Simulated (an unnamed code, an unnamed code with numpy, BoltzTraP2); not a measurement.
# Strain and the band edges of MnF2, part 2 of 2

Aim: how do the band edges of MnF2 move and split under small strains?

unnamed code; DFT PBEsol+U, scalar-relativistic, plane waves, PAW.

So far. Step 5 (Strained cell: uniform, -0.5 %): The pressure is 3.04 GPa.

In doubt: warnings of the run leave room for a lower electronic state (step 9), so energies may not be the lowest and differences between runs may mislead.

## Step 9: Strained cell: along z, -0.5 %

The opposite sign, so that central differences cancel the even orders.

The cell differs from the one that the last finished run ended in (c 3.327 → 3.294 Å).

Contents of input.yaml:

```yaml
crystal:
  lattice:
    - [4.8738, 0.0, 0.0]
    - [0.0, 4.8738, 0.0]
    - [0.0, 0.0, 3.2941465]
  atoms:
    - { symbol: Mn, position: [0.0, 0.0, 0.0], spin: 4.65 }
    - { symbol: Mn, position: [0.5, 0.5, 0.5], spin: 4.65 }
    - { symbol: F, position: [0.3051638658, 0.3051638658, 0.0] }
    - { symbol: F, position: [0.1948361342, 0.8051638658, 0.5] }
    - { symbol: F, position: [0.6948361342, 0.6948361342, 0.0] }
    - { symbol: F, position: [0.8051638658, 0.1948361342, 0.5] }
kpoints:
  mp_grid: { grid: [4, 4, 6] }
hamiltonian:
  xc: pbesol
  hubbard: { sites: [{ species: Mn, l: d, u_eff: 3.9 }] }
scf:
  occupations: { method: gaussian, width: 0.01 }
  n_extra_bands: 8
output:
  forces: true
  stress: true
  eigenvalues: true
  populations: true
  eigenstates: { kpoints: [[0.0, 0.0, 0.0], [0.0, 0.0, 0.0]] }
  write_potential: true
  volumetric_format: npy
magnetization:
  spin_polarized: true
relax:
  adjacent_minimum: "off"
  f_tol: 0.002
  max_steps: 30
```

Run with:

```console
$ dft run input.yaml --threads 4 --pin off --max-ram 16384MiB --backend cpu --events-out ev --progress --plain --runs-dir out
```

Numbers of over 12 decimals in the logs are rounded to 6 here.

The log of the run:

```text
[...]
Crystal: 6 atoms, lattice volume = 78.249 Å³
Basis set: ecut = 420 eV, 1519 PW (Γ), exchange–correlation on 72×72×48 points (8 copies of the dense FFT grid, shifted against one another)
Bands: 37, of which v1, the nominal top of the filled ones, is band 29 counted from 1 (28 counted from 0)
[...]
- { symbol: F, position: [0.695165, 0.695165, 0.0] }
    - { symbol: F, position: [0.804835, 0.195165, 0.500000] }
--- Löwdin populations: 6 sites ---
  site symbol       q [e]    m [muB]
     0     Mn     13.5647     4.8012
     1     Mn     13.5647     4.8012
     2      F      7.6655     0.0878
     3      F      7.6655     0.0878
     4      F      7.6655     0.0878
     5      F      7.6655     0.0878
  spilling = 0.003597 (of n_electrons = 58.000000)
[key lines of the parts left out:]
SCF converged after 5 iterations
Magnetization: 10.0000 μB (34.0000 up, 24.0000 down)
Free energy (F): -10940.508748 eV
Fermi energy:    7.147238 eV
P = ⅓ Tr σ = 2.0637 GPa (20.637 kbar)
```

Wall time 7.8 s (4 threads of Arm Neoverse V2, shared host); peak memory 0.49 GiB.

From the run's Fermi level; bands 1 to 58 are filled; both spin channels merged, filled and empty levels each in order. Levels at the listed points:

```
k1  k2  k3  band 56 (eV)  band 57 (eV)  band 58 (eV)  band 59 (eV)  band 60 (eV)  band 61 (eV)
 0   0   0        -1.733        -1.733        -1.125         1.125         2.105         3.503
 0   0   0        -1.733        -1.733        -1.125         1.125         2.105         3.503
```

## Step 10: Deformation potentials

Levels of different cells share no zero. Differences between bands need none; single edges are taken against the potential at the nuclei.

This step: DFT PBEsol+U, scalar-relativistic, plane waves, PAW (unnamed code with numpy post-processing).

This step gave:

| Quantity | Value |
| --- | --- |
| modulus for uniform scaling (Voigt) | 99.4 GPa |
| conduction volume potential | -4.546 eV, from the electrostatic potential at the nuclei |
| valence volume potential | -6.49 eV, from the electrostatic potential at the nuclei |
| longitudinal constants | 107.5, 107.5, 173.5 GPa, along x, y and z of the run's Cartesian frame, ions relaxed |
| effective acoustic potentials | 4.82, 6.46 eV, electrons and holes, as the scattering model takes them: the volume part, with a shear part where a uniaxial potential or b and d were obtained; below cubic symmetry the r.m.s. over the strain directions that were run, each counted once |
| bulk modulus | 96 GPa |
| volume deformation potential of the gap | 1.945 eV, dE_gap/dlnV |
| pressure coefficient of the gap | -23.2 meV/GPa |

Central differences at +-0.005; hydro per unit volume strain; mean over a degenerate set; potential at the nuclei: smooth potential under a Gaussian of 0.2 Å, mean over atoms; neither reference gives absolute potentials. Deformation, by row:

| strain | band | point | kx (Å⁻¹) | ky (Å⁻¹) | kz (Å⁻¹) | dE/d(strain), from the electrostatic potential at the nuclei (eV) | the same from the deepest semicore band (eV) | lowest branch less the mean (eV) | highest branch less the mean (eV) |
| --- | --- | --- | --- | --- | --- | --- | --- | --- | --- |
| hydro | conduction | Γ | 0 | 0 | 0 | -4.546 | - | - | - |
| hydro | valence | Γ | 0 | 0 | 0 | -6.49 | - | - | - |
| xx | conduction | Γ | 0 | 0 | 0 | -4.086 | - | - | - |
| xx | valence | Γ | 0 | 0 | 0 | -6.582 | - | - | - |
| zz | conduction | Γ | 0 | 0 | 0 | -5.451 | - | - | - |
| zz | valence | Γ | 0 | 0 | 0 | -6.339 | - | - | - |

One per cent more volume, by uniform scaling, moves the gap of 2.25 eV by +19 meV.

## Step 11: Outcome

| Property | Result |
| --- | --- |
| modulus for uniform scaling (Voigt) | 99.4 GPa |
| conduction volume potential | -4.546 eV, from the electrostatic potential at the nuclei |
| valence volume potential | -6.49 eV, from the electrostatic potential at the nuclei |
| longitudinal constants | 107.5, 107.5, 173.5 GPa, along x, y and z of the run's Cartesian frame, ions relaxed |
| effective acoustic potentials | 4.82, 6.46 eV, electrons and holes, as the scattering model takes them: the volume part, with a shear part where a uniaxial potential or b and d were obtained; below cubic symmetry the r.m.s. over the strain directions that were run, each counted once |
| bulk modulus | 96 GPa |
| volume deformation potential of the gap | 1.945 eV, dE_gap/dlnV |
| pressure coefficient of the gap | -23.2 meV/GPa |

In words: The gap changes by 1.95 eV per unit of uniform volume strain, and by -23 meV per GPa of hydrostatic pressure. Uniform shrinking of the cell narrows the gap. Pressure strains the axes unevenly, so the pressure coefficient follows from the strain along each axis and is not the volume potential over the bulk modulus. Differences between bands need no reference. Shifts of a single edge depend on the reference, and the one used here is not absolute. The cell is held at the given size, where this functional leaves a pressure of 1.5 GPa; gaps, masses and elastic constants belong to that cell. The cell carries a net moment that comes from the starting order; the ground state may order otherwise, with other bands. Heavy hole masses rest on level differences of a few meV, which the changing plane-wave count disturbs at this cutoff; they can be off by a quarter. Below cubic symmetry pressure strains the axes unequally, so the pressure coefficient is built from the potentials along the axes and differs from −a/B. With a net moment the two band edges can belong to opposite spins, so this gap need not be an optical one.

[Launcher and loader lines and one remark on files are left out of these logs.]

[Logs are printed without paths, hosts, clocks, repeated set-up lines and the standing remarks that a program may print on its own settings, such as how far it seeks lower states.]

[Hosts, paths, dates, database ids (printed as entryN), source tags and the programs' standing remarks are cut or masked in the printed files.]
